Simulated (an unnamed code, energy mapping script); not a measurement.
# MnCuO2 (Crednerite): exchange couplings from total energies, part 2 of 2

Aim: the exchange couplings of MnCuO2 (Crednerite) from the energies of a few collinear orders, and the ordering temperature that they give.

r²SCANh; plane waves, collinear spin, no spin–orbit coupling.

So far. Step 2 (Parallel start in cell A (8 atoms)): The run ends ferromagnetic. Step 3 (Compensated +− start in cell A (8 atoms)): The run ends antiferromagnetic, 118.65 meV a magnetic atom below the parallel order of its cell.

The database entry behind the starting cell differs from later determinations by our own check (a about 1 % short, old inner coordinates), so it need not match the best structure at ambient conditions.

## Step 4: Run 3 (parallel; cell B, 8 atoms)

The parallel order again, as the reference for this cell.

This run holds the same structure in another cell (a 3.118 → 2.884 Å, b 5.134 → 5.530 Å, c 5.898 → 6.024 Å, α 82.2 → 102.3°, β 77.1 → 103.8°, γ 85.0 → 90.0°).

Contents of input.yaml:

```yaml
crystal:
  lattice:
    - [0.0, 2.884, 0.0]
    - [5.53, 0.0, 0.0]
    - [-1.278294925, -1.442, -5.707548688]
  atoms:
    - { symbol: Mn, position: [0.0, 0.0, 0.0], spin: 4.5 }
    - { symbol: Mn, position: [0.5, 0.5, 0.0], spin: 4.5 }
    - { symbol: Cu, position: [0.75, 0.25, 0.5] }
    - { symbol: Cu, position: [0.25, 0.75, 0.5] }
    - { symbol: O, position: [0.9285, 0.3445, 0.857] }
    - { symbol: O, position: [0.4285, 0.8445, 0.857] }
    - { symbol: O, position: [0.5715, 0.1555, 0.143] }
    - { symbol: O, position: [0.0715, 0.6555, 0.143] }
magnetization:
  spin_polarized: true
kpoints:
  mp_grid: { grid: [6, 3, 6] }
hamiltonian:
  xc: r2scanh
scf:
  occupations: { method: fermi_dirac, width: 0.05 }
output:
  eigenvalues: true
```

The run is started by

```sh
dft run input.yaml --threads 4 --pin off --max-ram 8192MiB --backend cpu --events-out ev --progress --plain --runs-dir out
```

Numbers of over 12 decimals in the logs are rounded to 6 here.

The log of the run:

```text
[...]
Crystal: 8 atoms, lattice volume = 91.027 Å³
Basis set: ecut = 500 eV, 2305 PW (Γ), exchange–correlation on 96×180×180 points (64 copies of the dense FFT grid, shifted against one another)
Bands: 61, of which v1, the nominal top of the filled ones, is band 46 counted from 1 (45 counted from 0)
Symmetry: 8 space group operations
[...]
k-points: 34 of 108
[...]
--- Band table (eV; the first three rows and the last of 68) ---
  k-point 0 ↑: bands = [... 42 lower, 8.0890, 8.1988, 8.2704, 8.3379, 8.3426, 9.4298, 10.1194, 11.1467, ... 11 higher]
  k-point 1 ↑: bands = [... 42 lower, 8.2166, 8.2552, 8.3425, 8.3441, 8.6218, 9.3044, 10.1528, 11.1126, ... 11 higher]
  k-point 2 ↑: bands = [... 42 lower, 8.3425, 8.3810, 8.4911, 8.5532, 8.8885, 9.0318, 10.2031, 11.0373, ... 11 higher]
  k-point 33 ↓: bands = [... 42 lower, 12.9490, 13.1759, 14.1671, 14.2173, 14.5387, 14.5797, 14.9098, 14.9111, ... 11 higher]
[key lines of the parts left out:]
Magnetization: 8.0000 μB (50.0000 up, 42.0000 down)
Free energy (F): -23339.861094 eV
Fermi energy:    11.592845 eV
```

It took 4.2 min on 4 threads of Arm Neoverse V1, shared host; peak memory 5.2 GiB; 15 min of CPU time.

The run ends ferromagnetic. For each magnetic atom its energy differs from the parallel run of the first cell by -0.50 meV, an error that one common reference would have brought in.

## Step 5: Compensated +− start in cell B (8 atoms)

This order reverses 0 of the 2 neighbours at 2.88 Å and 4 of the 4 neighbours at 3.12 Å, counted for an average magnetic atom.

input.yaml: that of step 4 with these lines changed.

```diff
@@ -7,3 +7,3 @@
     - { symbol: Mn, position: [0.0, 0.0, 0.0], spin: 4.5 }
-    - { symbol: Mn, position: [0.5, 0.5, 0.0], spin: 4.5 }
+    - { symbol: Mn, position: [0.5, 0.5, 0.0], spin: -4.5 }
     - { symbol: Cu, position: [0.75, 0.25, 0.5] }
```

The log of the run:

```text
[...]
Crystal: 8 atoms, lattice volume = 91.027 Å³
Basis set: ecut = 500 eV, 2305 PW (Γ), exchange–correlation on 96×180×180 points (64 copies of the dense FFT grid, shifted against one another)
Bands: 61, of which v1, the nominal top of the filled ones, is band 46 counted from 1 (45 counted from 0)
Symmetry: 4 space group operations
[...]
k-points: 34 of 108
[...]
--- Band table (eV; the first three rows and the last of 68) ---
  k-point 0 ↑: bands = [... 42 lower, 8.3372, 8.7338, 9.4636, 10.3598, 12.1547, 13.2936, 14.0873, 14.3582, ... 11 higher]
  k-point 1 ↑: bands = [... 42 lower, 8.3678, 8.8525, 9.3840, 10.3539, 12.3961, 13.2601, 14.0908, 14.3472, ... 11 higher]
  k-point 2 ↑: bands = [... 42 lower, 8.6458, 8.7643, 9.3063, 10.3371, 12.9598, 13.2419, 14.0974, 14.3011, ... 11 higher]
  k-point 33 ↓: bands = [... 42 lower, 8.9214, 9.3718, 9.7467, 10.0171, 12.9454, 13.6174, 13.9799, 14.3768, ... 11 higher]
[key lines of the parts left out:]
Magnetization: -0.0000 μB (46.0000 up, 46.0000 down)
Free energy (F): -23339.928814 eV
Fermi energy:    11.295614 eV
```

Elapsed: 4.2 min, on 4 threads; peak memory 5.2 GiB.

The run ends antiferromagnetic, 33.86 meV a magnetic atom below the parallel order of its cell.

## Step 6: Mapping onto a Heisenberg model

Each energy difference is a sum of couplings weighted by the pairs that the order reverses. A few near shells are fitted to the differences by least squares. Energies are those extrapolated to zero occupation width, not the free energies F.

The orders that converged (zero: parallel moments in the same cell):

```csv
order,atoms,energy (meV a magnetic atom),moments (μB),moments kept as typed,"opposed neighbours at 2.88, 3.12 Å"
parallel in cell A,8,0.00,3.10,yes,"0, 0"
compensated +− in cell A,8,-118.65,3.05,yes,"2, 2"
parallel in cell B,8,0.00,3.10,yes,"0, 0"
compensated +− in cell B,8,-33.86,3.07,yes,"0, 4"
```

Fitted to E = −Σ J e·e over ordered pairs of unit vectors (J > 0 favours parallel moments):

```csv
pair,distance (Å),neighbours,J (meV)
Mn–Mn,2.88,2,-25.4
Mn–Mn,3.12,4,-4.23
```

These orders cannot tell some unfitted shells from fitted ones: the value at 2.88 Å holds J(2.88) + J(5.53) − 0.5 J(5.90) and the value at 3.12 Å holds J(3.12) + J(5.13) + 0.5 J(5.90); other unfitted shells add to the values wholly or in part. No temperature is drawn.

Limits of this fit: open shells started apart.

## Step 7: Against another level

The first set of orders, under PBE+U (6/4 eV), took 8.7 min of CPU time summed over its finished orders (seed run apart), these 58 min.

```csv
quantity,this set,first set
"J at 2.88 Å, meV",-25.4,-19.2
"J at 3.12 Å, meV",-4.23,-3.40
```

The coupling that led in the first set goes from -19.2 to -25.4 meV.

## Step 8: Outcome

```yaml
lowest_order_tried: compensated +− in cell A
largest_fitted_value_a_combination_of_shells_mn_mn_at_2p88_a: -25.4 meV
```

What this shows: Of the orders tried, MnCuO2 (Crednerite) prefers the order “compensated +− in cell A” under r²SCANh, with 2 of 2 neighbours at 2.88 Å and 2 of 4 neighbours at 3.12 Å opposed. How the layers stack magnetically is not fixed by these couplings. Orders that were not tried, spirals among them, may lie lower. The coupling at 2.88 Å is 1.3 times that of the first set, at 6.7 times the CPU time. The largest fitted value is -25 meV, at 2.88 Å. It is a combination of shells that these orders cannot split, so neither its size nor its sign can be laid on that pair alone. The orders also reverse pairs at 5.13, 5.53 and 5.90 Å, which are not fitted, so the fitted values hold their part too. No fitted order reverses the pairs at 5.77 Å, so their coupling is unknown and is set to zero in the model. 2 energy differences fix 2 couplings with none to spare, so the fit tests nothing. In the fitted orders moments change by up to 1.8 % against the parallel run of the same cell, so their size stays put. With a near shell that the orders cannot separate, no temperature is given. The fit is in doubt: open shells started apart. The couplings are then rough, the small ones most of all.

[Logs and program files are shortened in this print: banners, set-up blocks, solver, clock and traceback lines can be left out without a mark of their own.]

[Logs are printed without paths, hosts, clocks, repeated set-up lines and the standing remarks that a program may print on its own settings, such as how far it seeks lower states.]

[Hosts, paths, dates, database ids (printed as entryN), source tags and the programs' standing remarks are cut or masked in the printed files.]

[Where a cell is said to come from a database of computed structures, the database is the Materials Project.]
